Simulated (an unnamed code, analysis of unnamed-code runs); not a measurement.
# K2FeF5 (C2/m): a line between two Fe sites for an added electron, part 2 of 3

Question: does an added electron stay on the Fe atom where it is started in K2FeF5 (C2/m), and if so, how high is the barrier for a hop to another Fe site nearby? Model: a cell of 64 host atoms.

unnamed code; plane-wave PAW DFT, PBEsol+U; relaxation of all atoms of a supercell at fixed charge in a uniform background; PAW set soft_1.

So far. Step 2 (The cell without the carrier): The largest displacement from an ideal site is 0.021 Å.

## 3. The electron on the first site

The nearest neighbour or neighbours of the site start displaced and the site's starting moment is changed by the carrier's spin, since a carrier doesn't trap itself in the undistorted lattice.

A.relax/input.yaml

```yaml
crystal:
  lattice:
    - [-3.43788964, 5.74881724, 6.4367545]
    - [9.56317507, 0.0, 6.44174617]
    - [13.00106471, 5.74881724, 0.00499167]
  atoms:
    - { symbol: K, position: [0.363334, 0.892029, 0.137211] }
    - { symbol: K, position: [0.363107, 0.891913, 0.637152] }
    - { symbol: K, position: [0.863492, 0.392339, 0.136758] }
    - { symbol: K, position: [0.862772, 0.392068, 0.636636] }
    - { symbol: K, position: [0.137752, 0.608329, 0.363024] }
    - { symbol: K, position: [0.1375, 0.608835, 0.862481] }
    - { symbol: K, position: [0.637842, 0.107735, 0.36362] }
    - { symbol: K, position: [0.637162, 0.108166, 0.863031] }
    - { symbol: K, position: [0.198323, 0.032046, 0.300702] }
    - { symbol: K, position: [0.198363, 0.031499, 0.801251] }
    - { symbol: K, position: [0.698314, 0.531709, 0.301515] }
    - { symbol: K, position: [0.698894, 0.531549, 0.801668] }
    - { symbol: K, position: [0.301176, 0.468701, 0.1984] }
    - { symbol: K, position: [0.302029, 0.468647, 0.698687] }
    - { symbol: K, position: [0.802045, 0.969288, 0.198005] }
    - { symbol: K, position: [0.801944, 0.968685, 0.698463] }
    - { symbol: Fe, position: [0.455295, 0.267994, 0.044622], spin: 5.0 }
    - { symbol: Fe, position: [0.455363, 0.267432, 0.544834], spin: 4.0 }
    - { symbol: Fe, position: [0.955359, 0.767796, 0.044555], spin: 5.0 }
    - { symbol: Fe, position: [0.955369, 0.767883, 0.544221], spin: 5.0 }
    - { symbol: Fe, position: [0.045044, 0.232789, 0.454815], spin: 5.0 }
    - { symbol: Fe, position: [0.045061, 0.23344, 0.954292], spin: 5.0 }
    - { symbol: Fe, position: [0.544616, 0.733235, 0.455032], spin: 5.0 }
    - { symbol: Fe, position: [0.545067, 0.732859, 0.955218], spin: 5.0 }
    - { symbol: F, position: [0.000188, 0.50002, 0.249209] }
    - { symbol: F, position: [-0.000602, 0.501019, 0.749366] }
    - { symbol: F, position: [0.497878, 0.000886, 0.249673] }
    - { symbol: F, position: [0.502258, -0.015577, 0.762157] }
    - { symbol: F, position: [0.250016, 0.252224, -0.00224] }
    - { symbol: F, position: [0.238002, 0.249235, 0.496913] }
    - { symbol: F, position: [0.750197, 0.75103, -0.000923] }
    - { symbol: F, position: [0.74981, 0.751343, 0.498963] }
    - { symbol: F, position: [0.363064, 0.310086, 0.134648] }
    - { symbol: F, position: [0.358119, 0.311407, 0.641316] }
    - { symbol: F, position: [0.864129, 0.808077, 0.136165] }
    - { symbol: F, position: [0.864282, 0.809781, 0.634807] }
    - { symbol: F, position: [0.136364, 0.191256, 0.364056] }
    - { symbol: F, position: [0.135473, 0.192972, 0.862541] }
    - { symbol: F, position: [0.635247, 0.692958, 0.36319] }
    - { symbol: F, position: [0.636002, 0.691843, 0.863938] }
    - { symbol: F, position: [0.017296, 0.672831, 0.48209] }
    - { symbol: F, position: [0.017776, 0.674316, 0.981249] }
    - { symbol: F, position: [0.522092, 0.166929, 0.478785] }
    - { symbol: F, position: [0.518506, 0.172823, 0.982803] }
    - { symbol: F, position: [0.483352, 0.8272, 0.018025] }
    - { symbol: F, position: [0.482906, 0.827237, 0.517998] }
    - { symbol: F, position: [0.982487, 0.327528, 0.017126] }
    - { symbol: F, position: [0.982437, 0.32781, 0.516824] }
    - { symbol: F, position: [0.151432, 0.772567, 0.09038] }
    - { symbol: F, position: [0.151676, 0.772394, 0.589882] }
    - { symbol: F, position: [0.651429, 0.271894, 0.09122] }
    - { symbol: F, position: [0.66391, 0.272501, 0.593508] }
    - { symbol: F, position: [0.406827, 0.529704, 0.336243] }
    - { symbol: F, position: [0.410475, 0.514621, 0.848416] }
    - { symbol: F, position: [0.910214, 0.01448, 0.348006] }
    - { symbol: F, position: [0.90971, 0.014625, 0.848448] }
    - { symbol: F, position: [0.348428, 0.727664, 0.410139] }
    - { symbol: F, position: [0.348762, 0.72825, 0.909676] }
    - { symbol: F, position: [0.848775, 0.228225, 0.409141] }
    - { symbol: F, position: [0.848919, 0.227921, 0.909346] }
    - { symbol: F, position: [0.091314, 0.986699, 0.150336] }
    - { symbol: F, position: [0.090506, 0.986183, 0.651047] }
    - { symbol: F, position: [0.590723, 0.486327, 0.151308] }
    - { symbol: F, position: [0.590652, 0.486525, 0.651085] }
total_charge: -1
basis:
  ecutwfc: 420
  xc_grid: 2
hamiltonian:
  xc: pbesol
  hubbard:
    sites: [{ species: Fe, l: d, u_eff: 4.0 }]
    projectors: ortho-atomic
  pseudopotentials: { kind: paw, paw: { folder: soft_1 }, xc_functional: pbe }
kpoints:
  mp_grid: { grid: [1, 1, 1] }
magnetization:
  spin_polarized: true
  initial_magnetization: 39
  spin_locking: { lock_magnetization: hard }
scf:
  occupations: { method: fermi_dirac, width: 0.01 }
  max_iter: 120
  lower_state_search: "off"
output:
  forces: true
relax:
  f_tol: 0.015
  max_steps: 70
  escape_saddle: false
checkpoint:
  write: "../A.relax.run"
  compress: false
  write_wavefunctions: true
  write_every: 100000
```

Launch:

```console
$ dft run input.yaml --threads 4 --pin off --max-ram 17899MiB --backend cpu --events-out ev --progress --plain --runs-dir out
```

Numbers of over 12 decimals in the logs are rounded to 6 here.

Log:

```text
[...]
Crystal: 64 atoms, lattice volume = 962.373 Å³
Basis set: ecut = 420 eV, 18853 PW (Γ), exchange–correlation on 128×160×192 points (8 copies of the dense FFT grid, shifted against one another)
Bands: 360, of which v1, the nominal top of the filled ones, is band 277 counted from 1 (276 counted from 0)
Symmetry: 1 space group operations
[...]
k-points: 1
[...]
Starting moments: Σ|m| = 39 μB on 8 of 64 sites
[...]
SCF iter   1: F=—  HF=-91995.013775 eV  |F-HF|=—  |Δ(HF+E_count)|=         —  Δρ=2.81e-1 (↑7.16e-2 ↓2.81e-1)  dr2=1.07e3  dr2_m=1.18e2  M=39.000 μB ∫|m|=39.014 μB  β_m=0.30  ethr=3.10e-3  ⟨swp⟩=6.0  Hψ=2758  notcnv=0  defer=86
[...]
spin=Collinear: Kerker preconditioning applied to the charge; magnetization (m = ρ↑ − ρ↓) channel mixes plain (no charge-response kernel on spin).
SCF iter   2: F=—  HF=-91918.141208 eV  |F-HF|=—  |Δ(HF+E_count)|=    7.69e1  Δρ=6.81e-2 (↑3.60e-2 ↓6.81e-2)  dr2=7.90e1  dr2_m=6.38e0  M=39.000 μB ∫|m|=39.091 μB  β_m=0.27  ethr=3.10e-3  ⟨swp⟩=5.0  Hψ=2067  notcnv=0  defer=117
[...]
SCF iter  71: F=-91899.285700 eV  HF=-91899.285702 eV  |F-HF|=2.42e-6  |Δ(HF+E_count)|=   1.86e-7  Δρ=1.59e-5 (↑1.21e-6 ↓1.59e-5)  dr2=3.41e-6  dr2_m=5.38e-7  M=39.000 μB ∫|m|=39.137 μB  ethr=1.02e-9  ⟨swp⟩=1.0  Hψ=1866  notcnv=0
SCF 1 converged in 71 iterations: F = -91899.285700 eV  dr2 = 3.41e-6
[...]
relax step   1: F+E_penalty+E_count = -91899.28569996 eV  Δ(F+E_penalty+E_count) = +0.000e0 eV  max|allowed force component| = 5.767e-1 eV/Å  Δτ_max = 0.0000 Å  (71 SCF iters, dr2 threshold 5.63e-6 eV, accepted)
[...]
relax step   2: F+E_penalty+E_count = -91899.45276110 eV  Δ(F+E_penalty+E_count) = -1.671e-1 eV  max|allowed force component| = 2.090e-1 eV/Å  Δτ_max = 0.1814 Å  (9 SCF iters, dr2 threshold 2.08e-5 eV, accepted)
relax step   3: F+E_penalty+E_count = -91899.50283907 eV  Δ(F+E_penalty+E_count) = -5.008e-2 eV  max|allowed force component| = 9.694e-2 eV/Å  Δτ_max = 0.0560 Å  (13 SCF iters, dr2 threshold 2.73e-6 eV, accepted)
relax step   4: F+E_penalty+E_count = -91899.50965568 eV  Δ(F+E_penalty+E_count) = -6.817e-3 eV  max|allowed force component| = 5.294e-2 eV/Å  Δτ_max = 0.0118 Å  (7 SCF iters, dr2 threshold 1.23e-6 eV, accepted)
relax step   5: F+E_penalty+E_count = -91899.51208793 eV  Δ(F+E_penalty+E_count) = -2.432e-3 eV  max|allowed force component| = 2.116e-2 eV/Å  Δτ_max = 0.0121 Å  (8 SCF iters, dr2 threshold 6.03e-7 eV, accepted)
SCF iter   1: F=—  HF=-91899.511931 eV  |F-HF|=—  |Δ(HF+E_count)|=         —  Δρ=5.00e-4 (↑2.67e-4 ↓5.00e-4)  dr2=2.57e-3  dr2_m=2.51e-4  M=39.000 μB ∫|m|=39.139 μB  β_m=0.30  ethr=5.64e-6  ⟨swp⟩=5.0  Hψ=1776  notcnv=0  defer=121
[...]
SCF iter  13: F=-91899.512921 eV  HF=-91899.512922 eV  |F-HF|=3.88e-8  |Δ(HF+E_count)|=   5.38e-8  Δρ=1.93e-6 (↑8.45e-7 ↓1.93e-6)  dr2=6.02e-8  dr2_m=4.16e-9  M=39.000 μB ∫|m|=39.139 μB  ethr=1.81e-11  ⟨swp⟩=4.0  Hψ=1834  notcnv=0
SCF 6 converged in 13 iterations: F = -91899.512921 eV  dr2 = 6.02e-8
relax step   6: F+E_penalty+E_count = -91899.51292149 eV  Δ(F+E_penalty+E_count) = -8.336e-4 eV  max|allowed force component| = 1.238e-2 eV/Å  Δτ_max = 0.0115 Å  (13 SCF iters, accepted)
NSCF: frozen V_eff on 1 k-points
[...]
SCF converged after 13 iterations
Stability checked in part: among states of this total moment the steps that led to this state did not find it unstable. No probe was made; neither looks for a lower state of another moment (fixed_total_moment; see scf.lower_state_search)
Magnetization: 39.0000 μB (296.0000 up, 257.0000 down)
Absolute magnetization: 39.1386 μB (∫|ρ↑−ρ↓|, with the PAW one-centre terms)
[...]
Per-site moments (μB) at R_I (Å): [(0.00206168, 1.065934), (0.00160738, 1.086094), (0.00187132, 1.080813), [... 61 left out ...]
Free energy (F): -91899.512921 eV
[...]
Internal energy: -91899.512921 eV  (E = F + TS)
E sigma→0 (E₀):  -91899.512921 eV
Entropy (-TS):   -0.000001 eV (-0.000 meV/atom)
Fermi energy:    5.509598 (↑ 6.399242, ↓ 5.509598) eV
[...]
--- Forces (eV/Å), atoms counted from 1 ---
  atom   1  K      0.00190017    -0.00051077     0.00164398
  atom   2  K      0.00200014    -0.00007800    -0.00487430
  [... 15 atoms left out ...]
  atom  18  Fe     0.00709945    -0.00031629     0.00379451
  [... 5 atoms left out ...]
  atom  24  Fe     0.00134185    -0.01168313    -0.00247207
  [... 3 atoms left out ...]
  atom  28  F     -0.00754056     0.01238043    -0.00190904
  [... 2 atoms left out ...]
  atom  31  F      0.00406889     0.00332131    -0.00560421
  [... 2 atoms left out ...]
  atom  34  F      0.00265782     0.00076012    -0.00307738
  [... 5 atoms left out ...]
  atom  40  F      0.00497422     0.00136015    -0.00023127
  [... 2 atoms left out ...]
  atom  43  F     -0.01100791    -0.00027518     0.00379244
  [... 1 atom left out ...]
  atom  45  F     -0.00580679    -0.00403764    -0.00016457
  [... 6 atoms left out ...]
  atom  52  F     -0.00002536    -0.00475758    -0.00299301
  [... 5 atoms left out ...]
  atom  58  F     -0.00129860     0.00210093     0.00952387
  [... 6 atoms left out ...]
  max |Σ_I F_I| component: 1.14e-5 eV/Å
--- Band table (eV) ---
[...]
Occupation matrices written to <dir>
--- Relaxed structure (6 steps of the walk, 6 accepted, 0 SCFs on fresh bases) ---
  F+E_penalty+E_count = -91899.51292149 eV   max|allowed force component| = 1.238e-2 eV/Å
  atoms:
    - { symbol: K, position: [0.362473, 0.886038, 0.139281] }
    - { symbol: K, position: [0.367598, 0.906018, 0.632445] }
    [... 15 atoms left out ...]
    - { symbol: Fe, position: [0.456644, 0.271969, 0.543325] }
    [... 5 atoms left out ...]
    - { symbol: Fe, position: [0.545872, 0.730789, 0.956012] }
    [... 3 atoms left out ...]
    - { symbol: F, position: [0.507109, -0.012556, 0.759171] }
    [... 2 atoms left out ...]
    - { symbol: F, position: [0.751756, 0.746743, 0.002147] }
    [... 2 atoms left out ...]
    - { symbol: F, position: [0.356575, 0.304330, 0.643387] }
    [... 5 atoms left out ...]
    - { symbol: F, position: [0.640024, 0.682384, 0.869364] }
    [... 2 atoms left out ...]
    - { symbol: F, position: [0.520142, 0.170805, 0.479867] }
    [... 1 atom left out ...]
    - { symbol: F, position: [0.482976, 0.822782, 0.020939] }
    [... 6 atoms left out ...]
    - { symbol: F, position: [0.666433, 0.275328, 0.593618] }
    [... 5 atoms left out ...]
    - { symbol: F, position: [0.348700, 0.724072, 0.911216] }
    [... 6 atoms left out ...]
```

It took 3.2 min on 4 threads of Arm Neoverse V2, shared host; peak memory 2.3 GiB.

The steps of the relaxation:

```csv
step,energy less that of the first step (eV),largest force component (eV/Å)
1,0.0000,0.5767
2,-0.1671,0.2090
3,-0.2171,0.0969
4,-0.2240,0.0529
5,-0.2264,0.0212
6,-0.2272,0.0124
```

The atoms that moved most (Å):

```csv
atom,dx,dy,dz,length
K11,0.053,0.001,-0.129,0.139
K2,0.058,-0.001,0.120,0.133
K8,-0.068,-0.095,-0.036,0.123
K5,-0.068,0.090,-0.041,0.119
K13,0.052,0.079,0.022,0.097
K16,0.054,-0.078,0.017,0.096
F40,-0.034,0.054,-0.035,0.073
F37,-0.029,-0.054,-0.034,0.071
```

The moves above count from the input, in which the site's nearest neighbours were already displaced; the distances below compare with the cell without the carrier.

Distances from Fe18 without and with the electron:

```csv
atom,without (Å),with (Å)
F52,1.90,2.03
F53,1.90,2.03
F34,1.92,2.00
F43,1.94,2.03
F28,2.03,2.15
F30,2.03,2.15
```

The largest changes of the moments are -0.52 μB on Fe18, -0.08 μB on F52 and -0.08 μB on F53. The largest part sits on the chosen site.

## 4. The electron on the second site

The same start is made on the second site, to get the end of the hop.

B.relax/input.yaml

```yaml
crystal:
  lattice:
    - [-3.43788964, 5.74881724, 6.4367545]
    - [9.56317507, 0.0, 6.44174617]
    - [13.00106471, 5.74881724, 0.00499167]
  atoms:
    - { symbol: K, position: [0.363334, 0.892029, 0.137211] }
    - { symbol: K, position: [0.363107, 0.891913, 0.637152] }
[... 15 atom lines left out ...]
    - { symbol: Fe, position: [0.455363, 0.267432, 0.544834], spin: 5.0 }
[... 5 atom lines left out ...]
    - { symbol: Fe, position: [0.545067, 0.732859, 0.955218], spin: 4.0 }
[... 3 atom lines left out ...]
    - { symbol: F, position: [0.496953, 0.016133, 0.737891] }
[... 5 atom lines left out ...]
    - { symbol: F, position: [0.363859, 0.308936, 0.635576] }
[... 8 atom lines left out ...]
    - { symbol: F, position: [0.518198, 0.17268, 0.482679] }
[... 8 atom lines left out ...]
    - { symbol: F, position: [0.651495, 0.27218, 0.590616] }
[... 11 atom lines left out ...]
    - { symbol: F, position: [0.590652, 0.486525, 0.651085] }
total_charge: -1
basis:
  ecutwfc: 420
  xc_grid: 2
hamiltonian:
  xc: pbesol
  hubbard:
    sites: [{ species: Fe, l: d, u_eff: 4.0 }]
    projectors: ortho-atomic
  pseudopotentials: { kind: paw, paw: { folder: soft_1 }, xc_functional: pbe }
kpoints:
  mp_grid: { grid: [1, 1, 1] }
magnetization:
  spin_polarized: true
  initial_magnetization: 39
  spin_locking: { lock_magnetization: hard }
scf:
  occupations: { method: fermi_dirac, width: 0.01 }
  max_iter: 120
  lower_state_search: "off"
output:
  forces: true
relax:
  f_tol: 0.015
  max_steps: 70
  escape_saddle: false
checkpoint:
  write: "../B.relax.run"
  compress: false
  write_wavefunctions: true
  write_every: 100000
```

Log:

```text
[...]
Crystal: 64 atoms, lattice volume = 962.373 Å³
Basis set: ecut = 420 eV, 18853 PW (Γ), exchange–correlation on 128×160×192 points (8 copies of the dense FFT grid, shifted against one another)
Bands: 360, of which v1, the nominal top of the filled ones, is band 277 counted from 1 (276 counted from 0)
Symmetry: 1 space group operations
[...]
k-points: 1
[...]
Starting moments: Σ|m| = 39 μB on 8 of 64 sites
[...]
SCF iter   1: F=—  HF=-91994.994058 eV  |F-HF|=—  |Δ(HF+E_count)|=         —  Δρ=2.81e-1 (↑7.16e-2 ↓2.81e-1)  dr2=1.07e3  dr2_m=1.18e2  M=39.000 μB ∫|m|=39.014 μB  β_m=0.30  ethr=3.10e-3  ⟨swp⟩=6.0  Hψ=2758  notcnv=0  defer=85
[...]
F+E_penalty+E_count = -91899.51322574 eV   max|allowed force component| = 6.603e-3 eV/Å
  atoms:
    - { symbol: K, position: [0.361853, 0.888975, 0.138220] }
    - { symbol: K, position: [0.370850, 0.890387, 0.645386] }
[...]
- { symbol: Fe, position: [0.454570, 0.269859, 0.543635] }
[...]
- { symbol: Fe, position: [0.543743, 0.728679, 0.956239] }
[...]
- { symbol: F, position: [0.492475, 0.013420, 0.740413] }
    [... 1 atom left out ...]
    - { symbol: F, position: [0.248586, 0.254847, 0.496664] }
[...]
- { symbol: F, position: [0.360382, 0.318375, 0.630187] }
[...]
- { symbol: F, position: [0.643993, 0.696567, 0.856102] }
    [... 2 atoms left out ...]
    - { symbol: F, position: [0.517738, 0.177511, 0.479083] }
    [... 1 atom left out ...]
    - { symbol: F, position: [0.480107, 0.829697, 0.019858] }
    [... 6 atoms left out ...]
    - { symbol: F, position: [0.651712, 0.276215, 0.588752] }
    [... 5 atoms left out ...]
    - { symbol: F, position: [0.334043, 0.725194, 0.906030] }
    [... 6 atoms left out ...]
[key lines of the parts left out:]
SCF converged after 17 iterations
Magnetization: 39.0000 μB (296.0000 up, 257.0000 down)
Free energy (F): -91899.513226 eV
Fermi energy:    5.508720 (↑ 6.400492, ↓ 5.508720) eV
```

Run time: 4.6 min. Hardware: 4 threads; peak memory 2.3 GiB; 18 min of CPU time.

Distances from Fe24 without and with the electron:

```csv
atom,without (Å),with (Å)
F63,1.90,2.03
F58,1.90,2.03
F40,1.92,2.00
F45,1.94,2.03
F31,2.03,2.15
F28,2.03,2.15
```

The largest changes of the moments are -0.52 μB on Fe24, -0.08 μB on F63 and -0.08 μB on F58. The largest part sits on the chosen site.

[end of part 2 of 3]

[Logs are printed without paths, hosts, clocks, repeated set-up lines and the standing remarks that a program may print on its own settings, such as how far it seeks lower states.]

[Hosts, paths, dates, database ids (printed as entryN), source tags and the programs' standing remarks are cut or masked in the printed files.]
